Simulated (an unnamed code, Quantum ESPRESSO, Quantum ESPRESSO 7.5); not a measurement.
# Nb(110), 5 layers against a metal electrode

Aim: potential against charge for Nb(110), 5 layers facing a metal electrode, and the capacitance that follows.

Method: plane-wave DFT, PBE, GBRV ultrasoft pseudopotentials (geometry by the unnamed code with PAW datasets; geometry under PBE), in Quantum ESPRESSO 7.5.

Experimental background.

“Anisotropic work function of elemental crystals” (2019, arxiv:1902.07811) quotes from earlier work for Nb (clean (110) face): work function (clean (110) face) 4.63 eV.

## 1. Set-up

The cell holds 5 atoms: 5 Nb. Its edges and angles: a = 2.858 Å, b = 2.858 Å, c = 24.334 Å, α = 90.0°, β = 90.0°, γ = 70.5°. It derives from Nb. Vacuum lies along c.

As a file:

```cif
data_structure
_symmetry_space_group_name_H-M 'P 1'
_symmetry_Int_Tables_number 1
_cell_length_a 2.8579
_cell_length_b 2.8579
_cell_length_c 24.3338
_cell_angle_alpha 90.000
_cell_angle_beta 90.000
_cell_angle_gamma 70.529
_cell_volume 187.38
loop_
_atom_site_label
_atom_site_type_symbol
_atom_site_fract_x
_atom_site_fract_y
_atom_site_fract_z
_atom_site_occupancy
Nb1 Nb 0.00000 0.00000 0.30821 1
Nb2 Nb 0.50000 0.50000 0.40411 1
Nb3 Nb 0.00000 0.00000 0.50000 1
Nb4 Nb 0.50000 0.50000 0.59589 1
Nb5 Nb 0.00000 0.00000 0.69179 1
```

## 2. Geometry from the unnamed code

The geometry comes first, from a plane-wave PAW code, so that the later runs on this slab share one structure.

The input, input.yaml:

```yaml
crystal:
  lattice:
    - [2.3334523779, -1.65, 0.0]
    - [2.3334523779, 1.65, 0.0]
    - [0.0, 0.0, 24.3338095117]
  atoms:
    - { symbol: Nb, position: [0.0, 0.0, 0.3082131467] }
    - { symbol: Nb, position: [0.5, 0.5, 0.4041065733] }
    - { symbol: Nb, position: [0.0, 0.0, 0.5] }
    - { symbol: Nb, position: [0.5, 0.5, 0.5958934267] }
    - { symbol: Nb, position: [0.0, 0.0, 0.6917868533] }
kpoints:
  mp_grid: { grid: [10, 10, 1] }
hamiltonian:
  xc: pbe
scf:
  occupations: { method: fermi_dirac, width: 0.1 }
  convergence: { dr2_threshold: 1.0e-08 }
efield:
  axis: 3
  dipole_correction: true
  ramp_position: 0.97
  ramp_width: 0.04
relax:
  f_tol: 0.01
  constraints: [{ sites: [0, 1, 2] }]
output:
  write_potential: true
  write_density: true
  volumetric_format: npy
```

Launch:

```
$ dft run input.yaml --threads 4 --pin off --max-ram 8192MiB --backend cpu --events-out ev --progress --plain --runs-dir out
```

Numbers of over 12 decimals in the logs are rounded to 6 here.

The log of the run:

```text
Engine: dft, x86_64-unknown-linux-gnu
Pseudopotentials: kind: paw
Pseudopotential: Nb, paw, valence charge 13, recommended cutoff 420 eV (normal), Nb.paw
Functional definition: PBE
  parameter kappa = 0.804
  parameter beta = 0.066725
  exchange = pbe_x(kappa = kappa, mu = beta*pi^2/3)
  correlation = pbe_c(beta = beta)
Crystal: 5 atoms, lattice volume = 187.380 Å³
Basis set: ecut = 420 eV, 3675 PW (Γ), exchange–correlation on 40×40×360 points (8 copies of the dense FFT grid, shifted against one another)
Bands: 39, of which v1, the nominal top of the filled ones, is band 33 counted from 1 (32 counted from 0)
Symmetry: 4 space group operations
k-points: 31 of 100
Non-local potential: Nb, projectors of the file, l = 0: 3, l = 1: 2, l = 2: 2, l = 3: 1
PAW form: soft (Blöchl's): semilocal exchange-correlation on the pseudo side does not see the compensation charge
PAW one-centre angular grid: Nb, 590 points (default); XC on 64 Gauss nodes
Initial density: superposition of atomic densities (neutral atoms: chi_scale 0, normalization atom), corrected by the library's trained network
Initial wavefunctions: pseudopotential atomic-orbital guess
Functional: x = pbe(κ = 0.804, μ = 0.219515), c = pbe(β = 0.066725)
SCF iter   1: F=—  HF=-22759.694960 eV  |F-HF|=—  |Δ(HF+E_count)|=         —  Δρ=1.45e-2  dr2=1.11e1  ethr=1.77e-3  p=0.000 e·Å  D=8.26e-5 V/Å  ΔV_dip=-0.00 eV  dr2_dipole=2.71e-5  V_vac-E_F(+/−)=4.97/4.97 eV  ⟨swp⟩=8.2  Hψ=5625  notcnv=0
efield: sawtooth ramp at fractional position 0.9700 (set: `efield.ramp_position`, or a place that a band, a saddle search or an elastic batch's reference lends), width 0.0400; the density the first Hamiltonian is built on has a dipole p = 0.000 e·Å; the dipole correction subtracts the counter field D = 8.26e-5 V/Å, which shifts the + side's vacuum level by -0.00 eV against the − side's; the planar-averaged density in the ramp window peaks in size at 1.8e-5 e/Å³
preconditioner: auto → LDOS  [metal: Δε(μ)=0.010 eV  Ē_g=3.272 eV  σ=0.100 eV  W_gap=0.02  n_scr=16 (ndim 8)  ℏωp=13.6 eV  f_vac=0.451  D(μ)=6.96/eV (n_scr^D=56)  β→1.0]
SCF iter   2: F=—  HF=-22759.480147 eV  |F-HF|=—  |Δ(HF+E_count)|=   2.15e-1  Δρ=2.84e-3  dr2=5.16e-2  ethr=1.77e-3  p=0.000 e·Å  D=5.02e-5 V/Å  ΔV_dip=-0.00 eV  dr2_dipole=3.20e-8  V_vac-E_F(+/−)=4.55/4.55 eV  ⟨swp⟩=2.4  Hψ=1586  notcnv=0
SCF iter   3: F=—  HF=-22759.480701 eV  |F-HF|=—  |Δ(HF+E_count)|=   5.54e-4  Δρ=9.73e-4  dr2=1.09e-2  ethr=7.94e-5  p=0.000 e·Å  D=5.34e-6 V/Å  ΔV_dip=-0.00 eV  dr2_dipole=7.66e-8  V_vac-E_F(+/−)=4.57/4.57 eV  ⟨swp⟩=2.5  Hψ=1949  notcnv=0
SCF iter   4: F=—  HF=-22759.480296 eV  |F-HF|=—  |Δ(HF+E_count)|=   4.05e-4  Δρ=2.02e-4  dr2=1.95e-4  ethr=1.67e-5  p=0.000 e·Å  D=7.17e-6 V/Å  ΔV_dip=-0.00 eV  dr2_dipole=2.54e-10  V_vac-E_F(+/−)=4.55/4.55 eV  ⟨swp⟩=2.1  Hψ=1692  notcnv=0
SCF iter   5: F=—  HF=-22759.480310 eV  |F-HF|=—  |Δ(HF+E_count)|=   1.37e-5  Δρ=5.63e-5  dr2=1.18e-5  ethr=3.01e-7  p=0.000 e·Å  D=4.09e-6 V/Å  ΔV_dip=-0.00 eV  dr2_dipole=1.65e-9  V_vac-E_F(+/−)=4.55/4.55 eV  ⟨swp⟩=3.0  Hψ=2247  notcnv=0
SCF iter   6: F=—  HF=-22759.480310 eV  |F-HF|=—  |Δ(HF+E_count)|=   4.09e-7  Δρ=2.07e-5  dr2=7.60e-7  ethr=1.82e-8  p=0.000 e·Å  D=3.39e-6 V/Å  ΔV_dip=-0.00 eV  dr2_dipole=3.04e-12  V_vac-E_F(+/−)=4.55/4.55 eV  ⟨swp⟩=2.4  Hψ=1985  notcnv=0
SCF iter   7: F=—  HF=-22759.480312 eV  |F-HF|=—  |Δ(HF+E_count)|=   1.83e-6  Δρ=8.16e-6  dr2=2.13e-7  ethr=1.17e-9  p=0.000 e·Å  D=2.86e-6 V/Å  ΔV_dip=-0.00 eV  dr2_dipole=2.82e-11  V_vac-E_F(+/−)=4.55/4.55 eV  ⟨swp⟩=2.4  Hψ=2190  notcnv=0
SCF iter   8: F=-22759.480312 eV  HF=-22759.480312 eV  |F-HF|=1.08e-8  |Δ(HF+E_count)|=   6.29e-8  Δρ=2.12e-6  dr2=7.73e-9  ethr=1.54e-11  p=0.000 e·Å  D=2.66e-6 V/Å  ΔV_dip=-0.00 eV  dr2_dipole=1.42e-12  V_vac-E_F(+/−)=4.55/4.55 eV  ⟨swp⟩=8.7  Hψ=9886  notcnv=0
SCF 1 converged in 8 iterations: F = -22759.480312 eV  dr2 = 7.73e-9
  greatest PAW one-centre occupation: 0.998 electrons in one spin orbital (limit 2), on the Nb atom at site 3 (counted from 0), in its partial waves of l = 0
relax step   1: F+E_penalty+E_count = -22759.48031193 eV  Δ(F+E_penalty+E_count) = +0.000e0 eV  max|allowed force component| = 3.923e-1 eV/Å  Δτ_max = 0.0000 Å  (8 SCF iters, accepted)
Initial density: handed on by an earlier stage of this run
Initial wavefunctions: those handed on with the density
iter 1 solved again at ethr=8.89e-4 eV; its pass at ethr=3.10e-3 eV (dr2=5.78e-1 eV) is discarded
SCF iter   1: F=—  HF=-22759.518442 eV  |F-HF|=—  |Δ(HF+E_count)|=         —  Δρ=7.45e-3  dr2=7.50e-1  ethr=8.89e-4  p=0.000 e·Å  D=2.76e-6 V/Å  ΔV_dip=-0.00 eV  dr2_dipole=1.22e-1  V_vac-E_F(+/−)=4.55/4.55 eV  ⟨swp⟩=1.1  Hψ=4115  notcnv=0
efield: sawtooth ramp at fractional position 0.9700 (set: `efield.ramp_position`, or a place that a band, a saddle search or an elastic batch's reference lends), width 0.0400; the density the first Hamiltonian is built on has a dipole p = 0.000 e·Å; the dipole correction subtracts the counter field D = 2.76e-6 V/Å, which shifts the + side's vacuum level by -0.00 eV against the − side's; the planar-averaged density in the ramp window peaks in size at 2.9e-6 e/Å³
eigensolver tolerance schedule calibrated: the retry pair's looser diagonalisation under-reported the residual by θ = 0.23 (0.42/decade); ethr = c·dr2/N_el runs at the constant in force after the calibration composes with the one it found (an armed cap, an earlier calibration), c = 5.6e-3
preconditioner: auto → LDOS  [metal: Δε(μ)=0.013 eV  Ē_g=3.249 eV  σ=0.100 eV  W_gap=0.03  n_scr=16 (ndim 8)  ℏωp=13.6 eV  f_vac=0.455  D(μ)=7.39/eV (n_scr^D=64)  β→1.0]
SCF iter   2: F=—  HF=-22759.487796 eV  |F-HF|=—  |Δ(HF+E_count)|=   3.06e-2  Δρ=3.36e-3  dr2=7.11e-2  ethr=6.46e-5  p=0.007 e·Å  D=6.70e-3 V/Å  ΔV_dip=-0.16 eV  dr2_dipole=9.51e-4  V_vac-E_F(+/−)=4.38/4.55 eV  ⟨swp⟩=3.1  Hψ=2851  notcnv=0
SCF iter   3: F=—  HF=-22759.483991 eV  |F-HF|=—  |Δ(HF+E_count)|=   3.81e-3  Δρ=1.59e-3  dr2=2.01e-2  ethr=6.12e-6  p=0.004 e·Å  D=3.49e-3 V/Å  ΔV_dip=-0.08 eV  dr2_dipole=1.82e-5  V_vac-E_F(+/−)=4.47/4.55 eV  ⟨swp⟩=3.1  Hψ=2774  notcnv=0
SCF iter   4: F=—  HF=-22759.481116 eV  |F-HF|=—  |Δ(HF+E_count)|=   2.87e-3  Δρ=3.85e-4  dr2=1.32e-3  ethr=1.74e-6  p=0.005 e·Å  D=4.47e-3 V/Å  ΔV_dip=-0.11 eV  dr2_dipole=4.31e-5  V_vac-E_F(+/−)=4.44/4.55 eV  ⟨swp⟩=3.0  Hψ=2404  notcnv=0
[...]
SCF iter   3: F=—  HF=-22759.497404 eV  |F-HF|=—  |Δ(HF+E_count)|=   3.81e-4  Δρ=7.11e-4  dr2=3.90e-3  ethr=1.51e-5  p=0.003 e·Å  D=3.28e-3 V/Å  ΔV_dip=-0.08 eV  dr2_dipole=1.26e-4  V_vac-E_F(+/−)=4.47/4.55 eV  ⟨swp⟩=2.9  Hψ=2279  notcnv=0
SCF iter   4: F=—  HF=-22759.496796 eV  |F-HF|=—  |Δ(HF+E_count)|=   6.09e-4  Δρ=1.55e-4  dr2=1.31e-4  ethr=6.00e-6  p=0.003 e·Å  D=2.68e-3 V/Å  ΔV_dip=-0.07 eV  dr2_dipole=2.07e-5  V_vac-E_F(+/−)=4.48/4.55 eV  ⟨swp⟩=2.0  Hψ=1679  notcnv=0
SCF iter   5: F=—  HF=-22759.496810 eV  |F-HF|=—  |Δ(HF+E_count)|=   1.39e-5  Δρ=5.63e-5  dr2=1.62e-5  ethr=2.02e-7  p=0.003 e·Å  D=2.52e-3 V/Å  ΔV_dip=-0.06 eV  dr2_dipole=1.16e-6  V_vac-E_F(+/−)=4.49/4.55 eV  ⟨swp⟩=2.1  Hψ=1749  notcnv=0
SCF iter   6: F=—  HF=-22759.496810 eV  |F-HF|=—  |Δ(HF+E_count)|=   7.29e-8  Δρ=1.41e-5  dr2=1.16e-6  ethr=2.49e-8  p=0.003 e·Å  D=2.48e-3 V/Å  ΔV_dip=-0.06 eV  dr2_dipole=3.36e-8  V_vac-E_F(+/−)=4.49/4.55 eV  ⟨swp⟩=2.0  Hψ=1680  notcnv=0
SCF iter   7: F=—  HF=-22759.496809 eV  |F-HF|=—  |Δ(HF+E_count)|=   1.11e-6  Δρ=4.93e-6  dr2=7.41e-8  ethr=1.79e-9  p=0.003 e·Å  D=2.48e-3 V/Å  ΔV_dip=-0.06 eV  dr2_dipole=6.13e-10  V_vac-E_F(+/−)=4.49/4.55 eV  ⟨swp⟩=2.7  Hψ=2138  notcnv=0
SCF iter   8: F=—  HF=-22759.496809 eV  |F-HF|=—  |Δ(HF+E_count)|=   3.21e-8  Δρ=1.74e-6  dr2=1.19e-8  ethr=1.54e-11  p=0.003 e·Å  D=2.48e-3 V/Å  ΔV_dip=-0.06 eV  dr2_dipole=3.52e-10  V_vac-E_F(+/−)=4.49/4.55 eV  ⟨swp⟩=10.2  Hψ=8953  notcnv=0
SCF iter   9: F=-22759.496809 eV  HF=-22759.496809 eV  |F-HF|=2.29e-10  |Δ(HF+E_count)|=   8.19e-9  Δρ=4.16e-7  dr2=4.72e-10  ethr=1.54e-11  p=0.003 e·Å  D=2.48e-3 V/Å  ΔV_dip=-0.06 eV  dr2_dipole=9.75e-11  V_vac-E_F(+/−)=4.49/4.55 eV  ⟨swp⟩=9.1  Hψ=7508  notcnv=0
SCF 3 converged in 9 iterations: F = -22759.496809 eV  dr2 = 4.72e-10
relax step   3: F+E_penalty+E_count = -22759.49680878 eV  Δ(F+E_penalty+E_count) = -1.570e-2 eV  max|allowed force component| = 1.316e-2 eV/Å  Δτ_max = 0.0461 Å  (9 SCF iters, accepted)
SCF iter   1: F=—  HF=-22759.497004 eV  |F-HF|=—  |Δ(HF+E_count)|=         —  Δρ=5.97e-4  dr2=6.16e-3  ethr=9.50e-5  p=0.003 e·Å  D=2.48e-3 V/Å  ΔV_dip=-0.06 eV  dr2_dipole=5.21e-4  V_vac-E_F(+/−)=4.49/4.55 eV  ⟨swp⟩=1.9  Hψ=1794  notcnv=0
efield: sawtooth ramp at fractional position 0.9700 (set: `efield.ramp_position`, or a place that a band, a saddle search or an elastic batch's reference lends), width 0.0400; the density the first Hamiltonian is built on has a dipole p = 0.003 e·Å; the dipole correction subtracts the counter field D = 2.48e-3 V/Å, which shifts the + side's vacuum level by -0.06 eV against the − side's; the planar-averaged density in the ramp window peaks in size at 1.8e-6 e/Å³
preconditioner: auto → LDOS  [metal: Δε(μ)=0.008 eV  Ē_g=3.212 eV  σ=0.100 eV  W_gap=0.02  n_scr=16 (ndim 8)  ℏωp=13.6 eV  f_vac=0.451  D(μ)=7.63/eV (n_scr^D=70)  β→1.0]
SCF iter   2: F=—  HF=-22759.496845 eV  |F-HF|=—  |Δ(HF+E_count)|=   1.60e-4  Δρ=1.38e-4  dr2=2.57e-4  ethr=9.47e-6  p=0.002 e·Å  D=2.36e-3 V/Å  ΔV_dip=-0.06 eV  dr2_dipole=6.72e-5  V_vac-E_F(+/−)=4.49/4.55 eV  ⟨swp⟩=1.0  Hψ=1457  notcnv=0
SCF iter   3: F=—  HF=-22759.496844 eV  |F-HF|=—  |Δ(HF+E_count)|=   2.49e-7  Δρ=8.02e-5  dr2=3.51e-5  ethr=3.95e-7  p=0.003 e·Å  D=2.42e-3 V/Å  ΔV_dip=-0.06 eV  dr2_dipole=1.68e-8  V_vac-E_F(+/−)=4.49/4.55 eV  ⟨swp⟩=2.1  Hψ=1675  notcnv=0
SCF iter   4: F=—  HF=-22759.496840 eV  |F-HF|=—  |Δ(HF+E_count)|=   4.31e-6  Δρ=2.06e-5  dr2=2.82e-6  ethr=5.40e-8  p=0.002 e·Å  D=2.40e-3 V/Å  ΔV_dip=-0.06 eV  dr2_dipole=3.13e-10  V_vac-E_F(+/−)=4.49/4.55 eV  ⟨swp⟩=2.1  Hψ=1959  notcnv=0
SCF iter   5: F=—  HF=-22759.496838 eV  |F-HF|=—  |Δ(HF+E_count)|=   1.69e-6  Δρ=5.52e-6  dr2=1.09e-7  ethr=4.34e-9  p=0.003 e·Å  D=2.42e-3 V/Å  ΔV_dip=-0.06 eV  dr2_dipole=2.92e-9  V_vac-E_F(+/−)=4.49/4.55 eV  ⟨swp⟩=3.2  Hψ=2215  notcnv=0
SCF iter   6: F=—  HF=-22759.496838 eV  |F-HF|=—  |Δ(HF+E_count)|=   4.68e-8  Δρ=2.06e-6  dr2=1.44e-8  ethr=1.54e-11  p=0.003 e·Å  D=2.44e-3 V/Å  ΔV_dip=-0.06 eV  dr2_dipole=8.47e-10  V_vac-E_F(+/−)=4.49/4.55 eV  ⟨swp⟩=10.3  Hψ=8981  notcnv=0
SCF iter   7: F=-22759.496838 eV  HF=-22759.496838 eV  |F-HF|=8.51e-10  |Δ(HF+E_count)|=   6.47e-9  Δρ=7.86e-7  dr2=2.14e-9  ethr=1.54e-11  p=0.003 e·Å  D=2.45e-3 V/Å  ΔV_dip=-0.06 eV  dr2_dipole=6.13e-11  V_vac-E_F(+/−)=4.49/4.55 eV  ⟨swp⟩=9.4  Hψ=7902  notcnv=0
SCF 4 converged in 7 iterations: F = -22759.496838 eV  dr2 = 2.14e-9
relax step   4: F+E_penalty+E_count = -22759.49683838 eV  Δ(F+E_penalty+E_count) = -2.960e-5 eV  max|allowed force component| = 5.204e-3 eV/Å  Δτ_max = 0.0081 Å  (7 SCF iters, accepted)
NSCF: frozen V_eff on 31 k-points
the band table was solved once a step of the walk had ended and its energy, with any forces and stress, was formed, with the checks that follow a solve (5547 applications of the Hamiltonian). They found nothing against the state; the energy, forces and stress were not computed again (output.eigenvalues in the input reference)
WARN: The output density's exchange-correlation potential varies sharply where the density is thin. Do not read a vacuum level from v_tot or v_xc, or from such a field of the output density. On a cell that repeats whose density bears no net charge and no dipole along the vacuum's axis use v_es (v_loc + v_h of the components); under efield.dipole_correction with no amplitude use v_es + v_field, which holds any externa [...]
SCF converged after 7 iterations
Free energy (F): -22759.496838 eV
Harris-Foulkes:  -22759.496838 eV  (|F-HF|=8.51e-10)
Internal energy: -22759.250190 eV  (E = F + TS)
E sigma→0 (E₀):  -22759.373514 eV
Entropy (-TS):   -0.246648 eV (-49.330 meV/atom)
Fermi energy:    6.377063 eV
Dipole field:    D = 0.002435 V/Å  (p = 0.002521 e·Å, saw-weighted, corrected)
Work function:   Φ+ = 4.4907 eV   Φ− = 4.5500 eV
Levels:          The Fermi level and band energies are counted from a zero that moves with the ramp; work functions are not
--- Per-component energies (eV) ---
  E_band       = -1083.618520
  E_kinetic    = 1970.570090
  E_local      = -59627.756334  (includes V_loc(G=0)·N_el)
  E_nonlocal   = 601.612660
  E_hartree    = 28786.061990
  E_xc         = -875.160982
  E_vxc        = -1061.307075  (∫ρ·V_xc dr)
  E_paw        = -15367.465064  (= ΣΔE_a)
  E_vpaw       = -538.821750  (= ΣTr[D̂ρ^β])
  E_aug_tail   = 0.000034  (compensation charges beyond the density's cutoff)
  E_efield     = 0.000003  (sawtooth field / dipole correction)
  E_vefield    = -0.037746  (∫n·V_field dr)
  E_ewald      = 21752.887414
  E_smearing   = -0.246648  (= −TS)
  E_closure    = -0.000000  (closes the sum)
  Σ components = -22759.496838   (vs F -22759.496838, Δ=0.00e0)
--- Forces (eV/Å), atoms counted from 1 ---
  atom   1  Nb    -0.00000000     0.00000000     0.31335461
  atom   2  Nb     0.00000000    -0.00000000    -0.36776717
  atom   3  Nb    -0.00000000     0.00000000     0.06199168
  atom   4  Nb     0.00000000    -0.00000000    -0.00520393
  atom   5  Nb     0.00000000    -0.00000000    -0.00236769
  max |Σ_I F_I| component: 7.50e-6 eV/Å
--- Band table (eV; the first three rows and the last of 31) ---
  k-point 0: bands = [... 29 lower, 6.0487, 6.0680, 6.5084, 6.5137, 6.5862, 6.9347, 7.3123, 7.6532, ... 2 higher]
  k-point 1: bands = [... 29 lower, 5.9174, 6.0981, 6.2546, 6.3914, 6.7724, 6.8936, 7.0550, 7.5739, ... 2 higher]
  k-point 2: bands = [... 29 lower, 5.6821, 5.7490, 6.0316, 6.1449, 6.2096, 6.5604, 7.5012, 7.5516, ... 2 higher]
  k-point 30: bands = [... 29 lower, 5.7352, 6.3026, 7.2370, 8.1246, 8.2033, 8.3577, 9.1640, 9.1772, ... 2 higher]
--- Relaxed structure (4 steps of the walk, 4 accepted, 0 SCFs on fresh bases) ---
  F+E_penalty+E_count = -22759.49683838 eV   max|allowed force component| = 5.204e-3 eV/Å
  atoms:
    - { symbol: Nb, position: [0.0, 0.0, 0.308213] }
    - { symbol: Nb, position: [0.500000, 0.500000, 0.404107] }
    - { symbol: Nb, position: [0.0, 0.0, 0.500000] }
    - { symbol: Nb, position: [0.500000, 0.500000, 0.597304] }
    - { symbol: Nb, position: [0, 0, 0.689391] }
```

Run time: 35 s. Hardware: 4 threads of Intel Xeon Platinum 8259CL at 2.50GHz (Skylake/Cascade Lake), shared host; peak memory 0.61 GiB; 2.2 min of CPU time.

Relaxation path:

| step | energy less that of the first step (eV) | largest force component (eV/Å) |
| --- | --- | --- |
| 1 | 0.0000 | 0.3923 |
| 2 | -0.0008 | 0.4542 |
| 3 | -0.0165 | 0.0132 |
| 4 | -0.0165 | 0.0052 |

The atoms that moved most (Å):

| atom | dx | dy | dz | length |
| --- | --- | --- | --- | --- |
| Nb5 | 0.000 | 0.000 | -0.058 | 0.058 |
| Nb4 | 0.000 | 0.000 | 0.034 | 0.034 |

Final coordinates:

```cif
data_structure
_symmetry_space_group_name_H-M 'P 1'
_symmetry_Int_Tables_number 1
_cell_length_a 2.8579
_cell_length_b 2.8579
_cell_length_c 24.3338
_cell_angle_alpha 90.000
_cell_angle_beta 90.000
_cell_angle_gamma 70.529
_cell_volume 187.38
loop_
_atom_site_label
_atom_site_type_symbol
_atom_site_fract_x
_atom_site_fract_y
_atom_site_fract_z
_atom_site_occupancy
Nb1 Nb 0.00000 0.00000 0.30821 1
Nb2 Nb 0.50000 0.50000 0.40411 1
Nb3 Nb 0.00000 0.00000 0.50000 1
Nb4 Nb 0.50000 0.50000 0.59730 1
Nb5 Nb 0.00000 0.00000 0.68939 1
```

The relaxation lowers the energy by 3 meV an atom. Held were the atoms numbered 1, 2 and 3; the forces quoted are those on the free ones.

Read from the output:

- free energy: -22759.4968 eV
- energy at zero smearing: -22759.3735 eV
- smearing term TS: 0.2466 eV
- Fermi energy: 6.377 eV
- symmetry operations: 4
- work function of the upper face: 4.491 eV
- work function of the lower face: 4.550 eV
- dipole along the normal: 0.002521 e·Å

(Part 1 of 7 ends here.)

[Logs are printed without paths, hosts, clocks, repeated set-up lines and the standing remarks that a program may print on its own settings, such as how far it seeks lower states.]

[Hosts, paths, dates, database ids (printed as entryN), source tags and the programs' standing remarks are cut or masked in the printed files.]

[Maps of the electrostatic potential energy from the unnamed code leave out the sawtooth potential of an applied field or a dipole correction, so their vacuum need not be flat; planar profiles and work functions include it.]
